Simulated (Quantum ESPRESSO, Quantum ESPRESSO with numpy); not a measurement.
**BAs: polar coupling, polarons and model mobilities**

Wanted: Fröhlich constants, polaron energies and a first estimate of mobilities in BAs. The cell was relaxed beforehand at this level; its volume lies 4.3 % under that of the starting entry.

Method: DFT LDA, scalar-relativistic, plane waves, GBRV ultrasoft pseudopotentials, in Quantum ESPRESSO 7.5.

### Step 1. The starting structure

The structure is hexagonal, space group P6_3mc (No. 186). The conventional cell has a = 3.341 Å, b = 3.341 Å, c = 5.531 Å, α = 90.00°, β = 90.00°, γ = 120.00°. Nearest to B lie 4 As at 2.05 to 2.07 Å. As has 4 B at 2.05 to 2.07 Å nearest. Farther neighbours are not listed.

### Step 2. Ground state

The self-consistent density of the unstrained cell, on which its band runs build.

scf.in reads:

```
&CONTROL
  calculation = 'scf'
  prefix      = 'x'
  outdir      = './tmp'
  pseudo_dir  = './pseudo'
  tprnfor     = .true.
  tstress     = .true.
/
&SYSTEM
  ibrav       = 0
  nat         = 4
  ntyp        = 2
  ecutwfc     = 40.0
  ecutrho     = 240.0
  occupations = 'fixed'
  nbnd        = 10
/
&ELECTRONS
  conv_thr         = 1.0d-12
  mixing_beta      = 0.7
  electron_maxstep = 100
/
ATOMIC_SPECIES
 B      10.8100  B.upf
 As     74.9216  As.upf
CELL_PARAMETERS angstrom
     3.340624229    0.000000000    0.000000000
    -1.670312115    2.893065447    0.000000000
     0.000000000    0.000000000    5.531452361
ATOMIC_POSITIONS crystal
 B      0.333333333   0.666666667   0.374548370
 B      0.666666667   0.333333333   0.874548370
 As     0.333333333   0.666666667   0.000450630
 As     0.666666667   0.333333333   0.500450630
K_POINTS automatic
 9 9 4 0 0 0
```

Launch:

```
OMP_NUM_THREADS=1 mpirun -n 4 pw.x -nk 4 -in scf.in > scf.out
```

Log:

```text
Program PWSCF v.7.5

     This program is part of the open-source Quantum ESPRESSO suite
     for quantum simulation of materials; please cite
         "P. Giannozzi et al., J. Phys.:Condens. Matter 21 395502 (2009);
         "P. Giannozzi et al., J. Phys.:Condens. Matter 29 465901 (2017);
         "P. Giannozzi et al., J. Chem. Phys. 152 154105 (2020);
     in publications or presentations arising from this work. More details at

     Message from routine setup:
[...]
Total force =     0.000001     Total SCF correction =     0.000000

     Computing stress (Cartesian axis) and pressure

          total   stress  (Ry/bohr**3)                   (kbar)     P=       -0.14
  -0.00000099  -0.00000000   0.00000000           -0.15       -0.00        0.00
  -0.00000000  -0.00000099   0.00000000           -0.00       -0.15        0.00
   0.00000000   0.00000000  -0.00000084            0.00        0.00       -0.12

     Writing all to output data dir ./tmp/x.save/ :
     XML data file, charge density, pseudopotentials, collected wavefunctions

   JOB DONE.
[key lines of the parts left out:]
!    total energy              =     -92.38224131 Ry
convergence has been achieved in  18 iterations
```

Wall time 5.4 s (4 MPI ranks of Intel Xeon Platinum 8488C (Sapphire Rapids), shared host); peak memory 0.08 GiB; 21 s of CPU time.

Numbers from this step:

```yaml
free_energy: -1256.9244 eV
energy_per_atom: -314.2311 eV
volume_per_atom: 13.36 Å³
pressure: -0.01400 GPa
gap_on_the_ground_state_mesh: 1.083 eV
```

At this level the gap is 1.08 eV on the k-mesh of the self-consistent run, which can miss the band edges.

### Step 3. Curvature at the band edges

The curvature is taken from levels at small steps around each extremum, in 13 directions and at two step lengths.

bands.in reads:

```
&CONTROL
  verbosity = 'high'
  calculation = 'bands'
  prefix      = 'x'
  outdir      = './tmp'
  pseudo_dir  = './pseudo'
/
&SYSTEM
  nbnd = 18
  ibrav       = 0
  nat         = 4
  ntyp        = 2
  ecutwfc     = 40.0
  ecutrho     = 240.0
  occupations = 'fixed'
/
&ELECTRONS
  diago_full_acc = .true.
  diago_thr_init = 1.0d-9
  conv_thr         = 1.0d-12
  mixing_beta      = 0.7
  electron_maxstep = 100
/
ATOMIC_SPECIES
 B      10.8100  B.upf
 As     74.9216  As.upf
CELL_PARAMETERS angstrom
     3.340624229    0.000000000    0.000000000
    -1.670312115    2.893065447    0.000000000
     0.000000000    0.000000000    5.531452361
ATOMIC_POSITIONS crystal
 B      0.333333333   0.666666667   0.374548370
 B      0.666666667   0.333333333   0.874548370
 As     0.333333333   0.666666667   0.000450630
 As     0.666666667   0.333333333   0.500450630
K_POINTS crystal
 159
   0.000000000 -0.500000000  0.000000000 1
   0.021267074 -0.510633537  0.000000000 1
   0.000000000 -0.481582173  0.000000000 1
   0.000000000 -0.500000000  0.035214319 1
   0.015038092 -0.494495676  0.000000000 1
   0.015038092 -0.520542416  0.000000000 1
   0.015038092 -0.507519046  0.024900284 1
   0.015038092 -0.507519046 -0.024900284 1
      [... 151 more points cut here ...]
```

Launch:

```
OMP_NUM_THREADS=1 mpirun -n 4 pw.x -nk 4 -in bands.in > bands.out
```

Log:

```text
[banner, memory and clock lines left out]
Program PWSCF v.7.5

     Atomic positions and unit cell read from directory:
     ./tmp/x.save/

     Message from routine setup:
     using ibrav=0 with symmetry is DISCOURAGED, use correct ibrav instead

     G-vector sticks info

     bravais-lattice index     =            0
     lattice parameter (alat)  =       6.3129  a.u.
     unit-cell volume          =     360.7627 (a.u.)^3
     number of atoms/cell      =            4
     number of atomic types    =            2
     number of electrons       =        16.00
[...]
-4.1509  -2.8469   0.2289   1.5557   2.5747   4.5088   4.7591   6.7471
[...]
20.1278  21.3457

          k = 0.0000-0.5561 0.0000 (  1553 PWs)   bands (ev):

[...]
20.1193  21.3699

          k = 0.0000-0.5774 0.0213 (  1562 PWs)   bands (ev):

[...]
20.1131  21.3891

     [... levels at further points cut ...]
          k = 0.0092-0.0092-0.0092 (  1525 PWs)   bands (ev):

    -6.9524  -4.1115  -0.2738   6.7342   6.7461   8.4651   8.8585   8.8682
    11.1631  11.5978  11.6064  11.9840  14.1978  14.6404  14.6479  17.6163
    18.7904  18.8157

     XML data file, pseudopotentials, collected wavefunctions
```

It took 14 s on 4 MPI ranks; peak memory 0.08 GiB.

This step gave:

| Property | Result |
| --- | --- |
| gap | 1.043 eV |
| least direct gap at the extrema | 2.275 eV |

Principal masses from central differences at 0.008 and 0.03 1/Å; none where several bands meet, where no mass tensor could be fitted or where the gap at the point is too small for a parabola; 0.04 and 0.08 1/Å away from Γ, extrapolated to zero step, since the plane-wave count jumps with k. Band extrema:

```tsv
band	point	k1	k2	k3	valleys in the zone	degeneracy	E - E_VBM (eV)	direct gap there (eV)	m1 (m_e)	m2 (m_e)	m3 (m_e)	DOS mass of one valley (m_e)	conductivity mass (m_e)	non-parabolicity (1/eV)
conduction	M	0	-0.5	0	3	1	1.043	3.137	0.122	1.21	1.38	0.589	0.309	-
conduction	K	0.3333	0.3333	0	2	1	1.173	5.855	0.243	0.419	0.419	0.35	0.338	-
valence	Γ	0	0	0	1	2	0	2.275	-	-	-	-	-	-
```

The refined gap is 1.043 eV, 39 meV under the value on the ground-state mesh, which misses an extremum.

### Step 4. Deformation potentials

Levels of different cells share no zero. Differences between bands need none; single edges are taken against the potential at the nuclei.

This step: DFT LDA, scalar-relativistic, plane waves, GBRV ultrasoft pseudopotentials (Quantum ESPRESSO with numpy post-processing).

This step gave:

| Quantity | Value |
| --- | --- |
| modulus for uniform scaling (Voigt) | 148.3 GPa |
| conduction volume potential | 2.081 eV, from the electrostatic potential at the nuclei |
| valence volume potential | 0.977 eV, from the electrostatic potential at the nuclei |
| longitudinal constants | 345.4, 345.4, 391.2 GPa, along x, y and z of the run's Cartesian frame, ions relaxed |
| effective acoustic potentials | 9.12, 3.85 eV, electrons and holes, as the scattering model takes them: the volume part, with a shear part where a uniaxial potential or b and d were obtained; below cubic symmetry the r.m.s. over the strain directions that were run, each counted once |
| bulk modulus | 148.2 GPa |
| volume deformation potential of the gap | 1.104 eV, dE_gap/dlnV |
| pressure coefficient of the gap | -7.1 meV/GPa |

Central differences at +-0.01; hydro per unit volume strain; mean over a degenerate set; potential at the nuclei: smooth potential under a Gaussian of 0.2 Å, mean over atoms; neither reference gives absolute potentials. Deformation, by row:

```tsv
strain	band	point	kx (Å⁻¹)	ky (Å⁻¹)	kz (Å⁻¹)	dE/d(strain), from the electrostatic potential at the nuclei (eV)	the same from the deepest semicore band (eV)	lowest branch less the mean (eV)	highest branch less the mean (eV)
hydro	conduction	M	-0.94	0.543	0	2.081	-	-	-
hydro	conduction	K	-1.254	0	0	5.052	-	-	-
hydro	valence	Γ	0	0	0	0.977	-	0	0
xx	conduction	M	-0.94	0.543	0	4.092	-	-	-
xx	conduction	M	0	-1.086	0	-13.45	-	-	-
xx	conduction	K	-1.254	0	0	6.693	-	-	-
xx	valence	Γ	0	0	0	0.011	-	-4.631	4.631
zz	conduction	M	-0.94	0.543	0	9.737	-	-	-
zz	conduction	K	-1.254	0	0	1.809	-	-	-
zz	valence	Γ	0	0	0	2.857	-	0	0
```

One per cent more volume, by uniform scaling, moves the gap of 1.04 eV by +11 meV.

### Step 5. Linear response at Γ

Polar scattering is set by the two dielectric constants and the longitudinal optical modes, which linear response at the zone centre gives.

This step: DFT LDA, scalar-relativistic, plane waves, GBRV ultrasoft pseudopotentials (Quantum ESPRESSO 7.5).

ph.in reads:

```
phonons
&INPUTPH
  prefix = 'x'
  outdir = './tmp'
  fildyn = 'g.dyn'
  tr2_ph = 1.0d-16
  epsil  = .true.
/
0.000000000 0.000000000 0.000000000
```

scf.in is that of step 2.

Launch:

```
OMP_NUM_THREADS=1 mpirun -n 4 ph.x -nk 4 -in ph.in > ph.out
```

Log:

```text
[banner, memory and clock lines left out]
Program PHONON v.7.5

     ./tmp/x.save/

     IMPORTANT: XC functional enforced from input :
     Exchange-correlation= PZ
                           (   1   1   0   0   0   0   0)
     Any further DFT definition will be discarded
     Please, verify this is what you really want

     G-vector sticks info

     Reading collected, re-writing distributed wavefunctions in ./tmp/

     Number and degeneracy of irreps per q-point
       N         xq(1)         xq(2)         xq(3)   N irreps
[...]
**************************************************************************

     Mode symmetry, C_6v (6mm)  point group:

     freq (   1-   1) =         -8.1  [cm-1]   --> A_1             I+R
     freq (   2-   3) =         -5.8  [cm-1]   --> E_1             I+R
     freq (   4-   5) =        132.3  [cm-1]   --> E_2             R
     freq (   6-   6) =        314.4  [cm-1]   --> B_1
     freq (   7-   8) =        674.1  [cm-1]   --> E_2             R
     freq (   9-   9) =        694.6  [cm-1]   --> A_1             I+R
     freq (  10-  11) =        700.6  [cm-1]   --> E_1             I+R
     freq (  12-  12) =        713.1  [cm-1]   --> B_1
```

The job ended after 70 s (4 MPI ranks; peak memory 0.23 GiB).

ε∞:

```
9.53 0.00 0.00
0.00 9.53 0.00
0.00 0.00 9.83
```

Born charge (rows field, columns displacement), before the sum rule (e), principal values of the symmetric part by kind of site:

```tsv
atom	atoms with these values	low	middle	high	mean
B1	2	-0.5688	-0.5688	-0.5497	-0.5624
As3	2	0.5310	0.5310	0.5733	0.5451
```

In full for B1:

```
-0.5688  0.0000  0.0000
 0.0000 -0.5688  0.0000
 0.0000  0.0000 -0.5497
```

Normalised displacements of the dynamical-matrix file; no sum rule. Modes at Γ, with each element's share of the kinetic energy (negative means imaginary):

```tsv
mode	frequency (cm⁻¹)	symmetry	B %	As %
1	-8.1	A_1 I+R	13	87
2	-5.8	E_1 I+R	13	87
3	-5.8	E_1 I+R	13	87
4	132.3	E_2 R	11	89
5	132.3	E_2 R	11	89
6	314.4	B_1	0	100
7	674.1	E_2 R	89	11
8	674.1	E_2 R	89	11
9	694.6	A_1 I+R	87	13
10	700.6	E_1 I+R	87	13
11	700.6	E_1 I+R	87	13
12	713.1	B_1	100	0
```

Displacements in mode 4 (132.3 cm⁻¹), the largest set to 1:
```
B1   0.63 -0.91  0.00
B2  -0.63  0.91  0.00
As3 -0.69  1.00  0.00
As4  0.69 -1.00  0.00
```

Displacements in mode 12 (713.1 cm⁻¹), the largest set to 1:
```
B1   0.00  0.00 -1.00
B2   0.00  0.00  1.00
As3  0.00  0.00  0.00
As4  0.00  0.00  0.00
```

The three lowest modes stand at up to 8 cm⁻¹ in size, where pure translations would give zero. The sum of the Born charges reaches 0.08 e in its largest component instead of zero, a small numerical miss.

### Step 6. dynmat.x

The dynamical matrix is diagonalised with the sum rule, and the modes' dipoles give the ionic part of the static constant.

dynmat.in reads:

```
&INPUT
  fildyn = 'g.dyn'
  asr    = 'simple'
  fileig = 'dynmat.eig'
  lperm  = .true.
/
```

Launch:

```
dynmat.x -in dynmat.in > dynmat.out
```

Log:

```text
[banner, memory and clock lines left out]
Program DYNMAT v.7.5

     Reading Dynamical Matrix from file g.dyn
     ...Force constants read
     ...epsilon and Z* read
     A direction for q was not specified:TO-LO splitting will be absent

     Polarizability (A^3 units)
     multiply by 0.257987 for Clausius-Mossotti correction
        36.284564    0.000000    0.000000
         0.000000   36.284564    0.000000
         0.000000    0.000000   37.552028

     IR activities are in (D/A)^2/amu units

# mode   [cm-1]    [THz]      IR
    1     -0.00   -0.0000    0.0000
[...]
freq (    8) =      20.210185 [THz] =     674.139218 [cm-1]
[...]
freq (    9) =      20.826089 [THz] =     694.683541 [cm-1]
[...]
freq (   10) =      21.005899 [THz] =     700.681371 [cm-1]
[...]
freq (   11) =      21.005899 [THz] =     700.681371 [cm-1]
[...]
freq (   12) =      21.381624 [THz] =     713.214205 [cm-1]
[...]
(  0.000000   0.000000     0.000000   0.000000     0.000738   0.000000   )
 (  0.000000   0.000000     0.000000   0.000000    -0.000738   0.000000   )
 **************************************************************************
```

It took 0.64 s on 1 thread; peak memory 0.23 GiB.

Unit eigenvectors of the mass-weighted matrix after the sum rule; no LO-TO term. Modes at Γ, with each element's share of the kinetic energy:

```tsv
mode	frequency (cm⁻¹)	symmetry	B %	As %
1	0.0	A_1 I+R	13	87
2	0.0	E_1 I+R	13	87
3	0.0	E_1 I+R	13	87
4	132.4	E_2 R	11	89
5	132.4	E_2 R	11	89
6	314.5	B_1	0	100
7	674.1	E_2 R	89	11
8	674.1	E_2 R	89	11
9	694.7	A_1 I+R	87	13
10	700.7	E_1 I+R	87	13
11	700.7	E_1 I+R	87	13
12	713.2	B_1	100	0
```

Each mode apart, no LO-TO term. Infrared lines, with heights relative to the strongest:

```tsv
position (cm⁻¹)	lines merged	label	IR intensity, relative
132	2	E_2 R	0.0
314	1	B_1	0.0
674	2	E_2 R	0.0
695	1	A_1 I+R	52
701	2	E_1 I+R	100
713	1	B_1	0.0
```

ε₀ (ions relaxed, fixed cell):

```
9.65 0.00 0.00
0.00 9.65 0.00
0.00 0.00 9.95
```

The highest mode in this list at Γ, 713.2 cm⁻¹, is mostly motion of B (100 % of the kinetic energy). The infrared spectrum is led by the line at 701 cm⁻¹ (E_1 I+R), followed by 695 (A_1 I+R).

### Step 7. Zone-centre modes with the field of longitudinal waves

dynmat.in reads:

```
&INPUT
  fildyn = 'g.dyn'
  asr    = 'simple'
  fileig = 'dynmat.eig'
  q(1)   = 1.0
  q(2)   = 0.0
  q(3)   = 0.0
/
```

Launch:

```
dynmat.x -in dynmat.in > dynmat.out
```

Log:

```text
[banner, memory and clock lines left out]
Program DYNMAT v.7.5

     Reading Dynamical Matrix from file g.dyn
     ...Force constants read
     ...epsilon and Z* read

     Polarizability (A^3 units)
     multiply by 0.257987 for Clausius-Mossotti correction
        36.284564    0.000000    0.000000
         0.000000   36.284564    0.000000
         0.000000    0.000000   37.552028

     IR activities are in (D/A)^2/amu units

# mode   [cm-1]    [THz]      IR
    1      0.00    0.0000    0.0000
    2      0.00    0.0000    0.0000
    3      0.00    0.0000    0.0000
[...]
freq (    8) =      20.210185 [THz] =     674.139218 [cm-1]
[...]
freq (    9) =      20.826089 [THz] =     694.683541 [cm-1]
[...]
freq (   10) =      21.005899 [THz] =     700.681371 [cm-1]
[...]
freq (   11) =      21.137752 [THz] =     705.079499 [cm-1]
[...]
freq (   12) =      21.381624 [THz] =     713.214205 [cm-1]
[...]
( -0.000000   0.000000    -0.000000   0.000000    -0.000738   0.000000   )
 ( -0.000000   0.000000    -0.000000   0.000000     0.000738   0.000000   )
 **************************************************************************
```

Elapsed: 0.63 s, on 1 thread; peak memory 0.23 GiB.

[end of part 1 of 2]

[Launcher and loader lines and one remark on files are left out of these logs.]

[Logs are printed without paths, hosts, clocks, repeated set-up lines and the standing remarks that a program may print on its own settings, such as how far it seeks lower states.]

[Hosts, paths, dates, database ids (printed as entryN), source tags and the programs' standing remarks are cut or masked in the printed files.]
